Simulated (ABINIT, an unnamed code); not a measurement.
**ScGa3 (Pm-3m): phonons and their coupling to the electrons**

Wanted: the coupling constant λ of ScGa3 (Pm-3m) at ambient pressure.

Program: ABINIT 10.8.3. Level of theory: DFT PBEsol, scalar-relativistic, plane waves, PseudoDojo norm-conserving pseudopotentials. Results are calculated unless marked as measured.

## Step 1: Starting point

The structure is cubic, space group Pm-3m (No. 221). The conventional cell has a = 4.095 Å, b = 4.095 Å, c = 4.095 Å, α = 90.00°, β = 90.00°, γ = 90.00°. Sc has 12 Ga at 2.90 Å nearest. Ga has 4 Sc at 2.90 Å and 8 Ga at 2.90 Å nearest. Farther neighbours are not listed.

As a file:

```cif
data_structure
_symmetry_space_group_name_H-M 'P 1'
_symmetry_Int_Tables_number 1
_cell_length_a 4.0950
_cell_length_b 4.0950
_cell_length_c 4.0950
_cell_angle_alpha 90.000
_cell_angle_beta 90.000
_cell_angle_gamma 90.000
_cell_volume 68.67
loop_
_atom_site_label
_atom_site_type_symbol
_atom_site_fract_x
_atom_site_fract_y
_atom_site_fract_z
_atom_site_occupancy
Sc1 Sc 0.00000 0.00000 0.00000 1
Ga2 Ga 0.00000 0.50000 0.50000 1
Ga3 Ga 0.50000 0.00000 0.50000 1
Ga4 Ga 0.50000 0.50000 0.00000 1
```

## Step 2: A probe with smearing

A first run with smearing and empty bands tells whether the crystal has a gap, which decides between fixed occupations and smearing later on.

The input, probe.abi:

```
# ground state
tolvrs 1.0d-08
prtden 1
prtwf 1

# basis, mesh and filling
ecut 36.0
ngkpt 4 4 4
nshiftk 1
shiftk 0.0 0.0 0.0
istwfk *1
occopt 7
tsmear 0.005
nband 35
nstep 100
diemac 9.0
prtebands 0
prtgsr 0

# cell and atoms
acell 7.73842848 7.73842848 7.73842848
rprim 
    1.0 0.0 0.0
    0.0 1.0 0.0
    0.0 0.0 1.0
ntypat 2
znucl 21 31
natom 4
typat 1 2 2 2
xred 
    0.0 0.0 0.0
    0.0 0.5 0.5
    0.5 0.0 0.5
    0.5 0.5 0.0
pp_dirpath "./pseudo"
pseudos "Sc.upf, Ga.upf"
```

The run is started by

```sh
OMP_NUM_THREADS=1 mpirun -n 10 abinit probe.abi > probe.log
```

Numbers of over 12 decimals in the logs are rounded to 6 here.

probe.abo, the main output file:

```text
[banners, grids, parts of the stress and lines that vanish by symmetry left out]
- input  file    -> probe.abi
- output file    -> probe.abo
- root for input  files -> probei
[...]
Symmetries : space group Pm -3 m (#221); Bravais cP (primitive cubic)
[...]
mpw =        4801          nfft =       91125          nkpt =          10
[...]
== DATASET  1 ==================================================================
[...]
cutoff_energies: {ecut:  36.0, pawecutdg:  -1.0, }
[...]
ETOT  1  -275.17559391502    -2.752E+02 3.508E-01 8.098E+02
 ETOT  2  -277.24790695186    -2.072E+00 3.449E-02 1.491E+03
 ETOT  3  -277.44117392667    -1.933E-01 1.589E-01 1.209E+02
 ETOT  4  -277.45705757838    -1.588E-02 7.764E-03 2.239E+01
 ETOT  5  -277.46021045802    -3.153E-03 4.052E-03 2.414E+00
[...]
ETOT  9  -277.46057490007    -2.139E-08 1.388E-03 8.427E-06
 ETOT 10  -277.46057490142    -1.347E-09 9.399E-04 8.376E-09
 At SCF step   10       vres2   =  8.38E-09 < tolvrs=  1.00E-08 =>converged.
[...]
sigma(1 1)=  1.05278484E-04  sigma(3 2)=  0.00000000E+00
  sigma(2 2)=  1.05278484E-04  sigma(3 1)=  0.00000000E+00
  sigma(3 3)=  1.05278484E-04  sigma(2 1)=  0.00000000E+00
[...]
convergence: {deltae: -1.347E-09, res2:  8.376E-09, residm:  9.399E-04, diffor: null, }
etotal    :  -2.77460575E+02
[...]
sigma(1 1)=  1.05278484E-04  sigma(3 2)=  0.00000000E+00
  sigma(2 2)=  1.05278484E-04  sigma(3 1)=  0.00000000E+00
  sigma(3 3)=  1.05278484E-04  sigma(2 1)=  0.00000000E+00
[...]
- sigma(1 1)=  3.09739993E+00  sigma(3 2)=  0.00000000E+00
- sigma(2 2)=  3.09739993E+00  sigma(3 1)=  0.00000000E+00
- sigma(3 3)=  3.09739993E+00  sigma(2 1)=  0.00000000E+00
[...]
fcart     -0.0000000000E+00 -0.0000000000E+00 -0.0000000000E+00
           strten      1.0527848367E-04  1.0527848367E-04  1.0527848367E-04
================================================================================

[key lines of the parts left out:]
pressure_GPa:  -3.0974E+00
```

Run time: 8.7 s. Hardware: 10 MPI ranks of Arm Neoverse V2, shared host; 86 s of CPU time.

This step gave:

```yaml
volume_per_atom: 17.17 Å³
pressure: -3.097 GPa
gap_on_the_k_mesh: 0 eV
```

No gap opens on this mesh, so smearing is kept; the printed pressure holds the stress of the finite basis too.

## Step 3: Relaxing the cell and atoms

The harmonic expansion needs vanishing forces, and a free crystal bears no stress, so cell and atoms are brought to rest. Stress is more sensitive to the basis than forces are: the last 3 Ha under the cutoff are smoothed with ecutsm, and the cutoff is raised above that of the later runs.

The input, relax.abi:

```
# relaxation
ionmov 2
optcell 2
dilatmx 1.08
ntime 40
tolmxf 1.0d-05
tolvrs 1.0d-14
prtwf 0
prtden 0
chksymtnons 0

# basis, mesh and filling
ecut 44.0
ecutsm 3.0
ngkpt 6 6 6
nshiftk 1
shiftk 0.0 0.0 0.0
istwfk *1
occopt 7
tsmear 0.01
nband 35
nstep 100
diemac 1000000.0
prtebands 0
prtgsr 0

# cell and atoms
acell 7.73842848 7.73842848 7.73842848
rprim 
    1.0 0.0 0.0
    0.0 1.0 0.0
    0.0 0.0 1.0
ntypat 2
znucl 21 31
natom 4
typat 1 2 2 2
xred 
    0.0 0.0 0.0
    0.0 0.5 0.5
    0.5 0.0 0.5
    0.5 0.5 0.0
pp_dirpath "./pseudo"
pseudos "Sc.upf, Ga.upf"
```

The run is started by

```sh
OMP_NUM_THREADS=1 mpirun -n 16 abinit relax.abi > relax.log
```

relax.abo, the main output file:

```text
[banners, grids, parts of the stress and lines that vanish by symmetry left out]
- input  file    -> relax.abi
- output file    -> relax.abo
- root for input  files -> relaxi
[...]
Symmetries : space group Pm -3 m (#221); Bravais cP (primitive cubic)
[...]
mpw =        8217          nfft =      125000          nkpt =          20
[...]
== DATASET  1 ==================================================================
[...]
-    --> not optimal distribution: autoparal keyword recommended in input file <--
[...]
cutoff_energies: {ecut:  44.0, pawecutdg:  -1.0, }
[...]
ETOT  1  -275.13688917341    -2.751E+02 4.009E-01 1.080E+03
 ETOT  2  -277.28285736948    -2.146E+00 5.050E-02 1.594E+03
 ETOT  3  -277.44901783885    -1.662E-01 5.613E-02 1.039E+02
 ETOT  4  -277.45937884832    -1.036E-02 8.831E-03 2.766E+01
 ETOT  5  -277.46257356459    -3.195E-03 2.523E-03 4.599E-01
[...]
At SCF step   13       vres2   =  7.47E-16 < tolvrs=  1.00E-14 =>converged.
[...]
sigma(1 1)=  8.00933480E-05  sigma(3 2)=  0.00000000E+00
  sigma(2 2)=  8.00933480E-05  sigma(3 1)=  0.00000000E+00
  sigma(3 3)=  8.00933480E-05  sigma(2 1)=  0.00000000E+00
[...]
convergence: {deltae: -1.091E-11, res2:  7.467E-16, residm:  4.345E-05, diffor: null, }
etotal    :  -2.77462638E+02
[...]
ETOT  1  -277.46146334944    -2.775E+02 2.791E+00 1.036E+01
[...]
At SCF step   10       vres2   =  3.86E-15 < tolvrs=  1.00E-14 =>converged.
[...]
sigma(1 1)=  6.21701577E-05  sigma(3 2)=  0.00000000E+00
  sigma(2 2)=  6.21701577E-05  sigma(3 1)=  0.00000000E+00
  sigma(3 3)=  6.21701577E-05  sigma(2 1)=  0.00000000E+00
[...]
convergence: {deltae: -7.333E-12, res2:  3.864E-15, residm:  3.214E-05, diffor: null, }
etotal    :  -2.77462876E+02
[...]
ETOT  1  -277.44804798190    -2.774E+02 1.502E-01 1.140E+02
[...]
At SCF step   11       vres2   =  9.28E-17 < tolvrs=  1.00E-14 =>converged.
[...]
sigma(1 1)= -2.94162325E-06  sigma(3 2)=  0.00000000E+00
  sigma(2 2)= -2.94162325E-06  sigma(3 1)=  0.00000000E+00
  sigma(3 3)= -2.94162325E-06  sigma(2 1)=  0.00000000E+00
[...]
convergence: {deltae:  2.052E-11, res2:  9.281E-17, residm:  5.230E-06, diffor: null, }
etotal    :  -2.77463212E+02
[...]
ETOT  1  -277.46318088996    -2.775E+02 1.164E-06 2.323E-01
[...]
ETOT  8  -277.46321230050    -5.798E-12 5.857E-07 1.000E-12
 ETOT  9  -277.46321230052    -1.614E-11 6.764E-07 3.756E-15
 At SCF step    9       vres2   =  3.76E-15 < tolvrs=  1.00E-14 =>converged.
[...]
sigma(1 1)=  9.75346427E-08  sigma(3 2)=  0.00000000E+00
  sigma(2 2)=  9.75346428E-08  sigma(3 1)=  0.00000000E+00
  sigma(3 3)=  9.75346428E-08  sigma(2 1)=  0.00000000E+00
[...]
convergence: {deltae: -1.614E-11, res2:  3.756E-15, residm:  6.764E-07, diffor: null, }
etotal    :  -2.77463212E+02
[...]
At Broyd/MD step   4, gradients are converged :
[...]
sigma(1 1)=  9.75346427E-08  sigma(3 2)=  0.00000000E+00
  sigma(2 2)=  9.75346428E-08  sigma(3 1)=  0.00000000E+00
  sigma(3 3)=  9.75346428E-08  sigma(2 1)=  0.00000000E+00
[...]
- sigma(1 1)=  2.86956826E-03  sigma(3 2)=  0.00000000E+00
- sigma(2 2)=  2.86956826E-03  sigma(3 1)=  0.00000000E+00
- sigma(3 3)=  2.86956826E-03  sigma(2 1)=  0.00000000E+00
[...]
fcart     -0.0000000000E+00 -0.0000000000E+00 -0.0000000000E+00
           strten      9.7534642730E-08  9.7534642758E-08  9.7534642782E-08
================================================================================

[key lines of the parts left out:]
pressure_GPa:  -2.8696E-03
Total energy (etotal) [Ha]= -2.77463212300516E+02
```

The job ended after 83 s (16 MPI ranks).

Relaxation path:

```tsv
step	energy less that of the first step (eV)	largest force (eV/Å)	volume (Å³)
1	0.0000	0.0000	68.67
2	-0.0065	0.0000	68.18
3	-0.0156	0.0000	66.53
4	-0.0156	0.0000	66.61
```

```tsv
conventional cell, symmetrised	before	after	change
a (Å)	4.095	4.054	-1.0 %
b (Å)	4.095	4.054	-1.0 %
c (Å)	4.095	4.054	-1.0 %
volume (Å³/atom)	17.17	16.65	-3.0 %
```

Final coordinates:

```cif
data_structure
_symmetry_space_group_name_H-M 'P 1'
_symmetry_Int_Tables_number 1
_cell_length_a 4.0536
_cell_length_b 4.0536
_cell_length_c 4.0536
_cell_angle_alpha 90.000
_cell_angle_beta 90.000
_cell_angle_gamma 90.000
_cell_volume 66.61
loop_
_atom_site_label
_atom_site_type_symbol
_atom_site_fract_x
_atom_site_fract_y
_atom_site_fract_z
_atom_site_occupancy
Sc1 Sc 0.00000 0.00000 0.00000 1
Ga2 Ga 0.00000 0.50000 0.50000 1
Ga3 Ga 0.50000 0.00000 0.50000 1
Ga4 Ga 0.50000 0.50000 0.00000 1
```

Read from the output:

```yaml
volume_per_atom: 16.65 Å³
pressure: -0.002870 GPa
```

The volume changes by -3.0 % in this run and stands -3.0 % from the first cell.

## Step 4: Ground state

First-order wavefunctions inherit every error of the ground state, hence the very tight tolvrs. Smearing stays on, as the first look found no gap above 0.3 eV.

The input, gs.abi:

```
# ground state
tolvrs 1.0d-16
prtden 1
prtwf 1

# basis, mesh and filling
ecut 36.0
ngkpt 6 6 6
nshiftk 1
shiftk 0.0 0.0 0.0
istwfk *1
occopt 7
tsmear 0.01
nband 35
nstep 100
diemac 1000000.0
prtebands 0
prtgsr 0

# cell and atoms
acell 7.660117589 7.660117589 7.660117589
rprim 
    1.0 0.0 0.0
    0.0 1.0 0.0
    0.0 0.0 1.0
ntypat 2
znucl 21 31
natom 4
typat 1 2 2 2
xred 
    0.0 0.0 0.0
    0.0 0.5 0.5
    0.5 0.0 0.5
    0.5 0.5 0.0
pp_dirpath "./pseudo"
pseudos "Sc.upf, Ga.upf"
```

The run is started by

```sh
OMP_NUM_THREADS=1 mpirun -n 16 abinit gs.abi > gs.log
```

gs.abo, the main output file:

```text
[banners, grids, parts of the stress and lines that vanish by symmetry left out]
- input  file    -> gs.abi
- output file    -> gs.abo
- root for input  files -> gsi
[...]
Symmetries : space group Pm -3 m (#221); Bravais cP (primitive cubic)
[...]
mpw =        4697          nfft =       91125          nkpt =          20
[...]
== DATASET  1 ==================================================================
[...]
-    --> not optimal distribution: autoparal keyword recommended in input file <--
[...]
cutoff_energies: {ecut:  36.0, pawecutdg:  -1.0, }
[...]
ETOT  1  -275.35443700096    -2.754E+02 3.991E-01 7.714E+02
 ETOT  2  -277.30242812023    -1.948E+00 6.784E-02 1.091E+03
 ETOT  3  -277.45112475203    -1.487E-01 1.104E-01 6.462E+01
 ETOT  4  -277.45981119671    -8.686E-03 1.207E-02 1.274E+01
 ETOT  5  -277.46168600919    -1.875E-03 7.145E-03 5.569E-01
[...]
ETOT 12  -277.46177403128    -4.320E-12 2.066E-03 5.780E-14
 ETOT 13  -277.46177403127     3.354E-12 1.734E-03 8.518E-17
 At SCF step   13       vres2   =  8.52E-17 < tolvrs=  1.00E-16 =>converged.
[...]
sigma(1 1)=  6.13711767E-05  sigma(3 2)=  0.00000000E+00
  sigma(2 2)=  6.13711767E-05  sigma(3 1)=  0.00000000E+00
  sigma(3 3)=  6.13711767E-05  sigma(2 1)=  0.00000000E+00
[...]
convergence: {deltae:  3.354E-12, res2:  8.518E-17, residm:  1.734E-03, diffor: null, }
etotal    :  -2.77461774E+02
[...]
sigma(1 1)=  6.13711767E-05  sigma(3 2)=  0.00000000E+00
  sigma(2 2)=  6.13711767E-05  sigma(3 1)=  0.00000000E+00
  sigma(3 3)=  6.13711767E-05  sigma(2 1)=  0.00000000E+00
[...]
- sigma(1 1)=  1.80560236E+00  sigma(3 2)=  0.00000000E+00
- sigma(2 2)=  1.80560236E+00  sigma(3 1)=  0.00000000E+00
- sigma(3 3)=  1.80560236E+00  sigma(2 1)=  0.00000000E+00
[...]
fcart     -0.0000000000E+00 -0.0000000000E+00 -0.0000000000E+00
           strten      6.1371176657E-05  6.1371176657E-05  6.1371176657E-05
================================================================================

[key lines of the parts left out:]
pressure_GPa:  -1.8056E+00
```

Wall time 18 s (16 MPI ranks).

Read from the output:

| Item | Value |
| --- | --- |
| pressure | -1.806 GPa |

The cell stands at -1.8 GPa: the relaxation ran with a smoothed and higher cutoff, and the difference is a stress of the finite basis.

(Part 1 of 6 ends here.)

[Host names and launcher messages were left out of these logs when they were recorded.]

[Logs are printed without paths, hosts, clocks, repeated set-up lines and the standing remarks that a program may print on its own settings, such as how far it seeks lower states.]

[Hosts, paths, dates, database ids (printed as entryN), source tags and the programs' standing remarks are cut or masked in the printed files.]
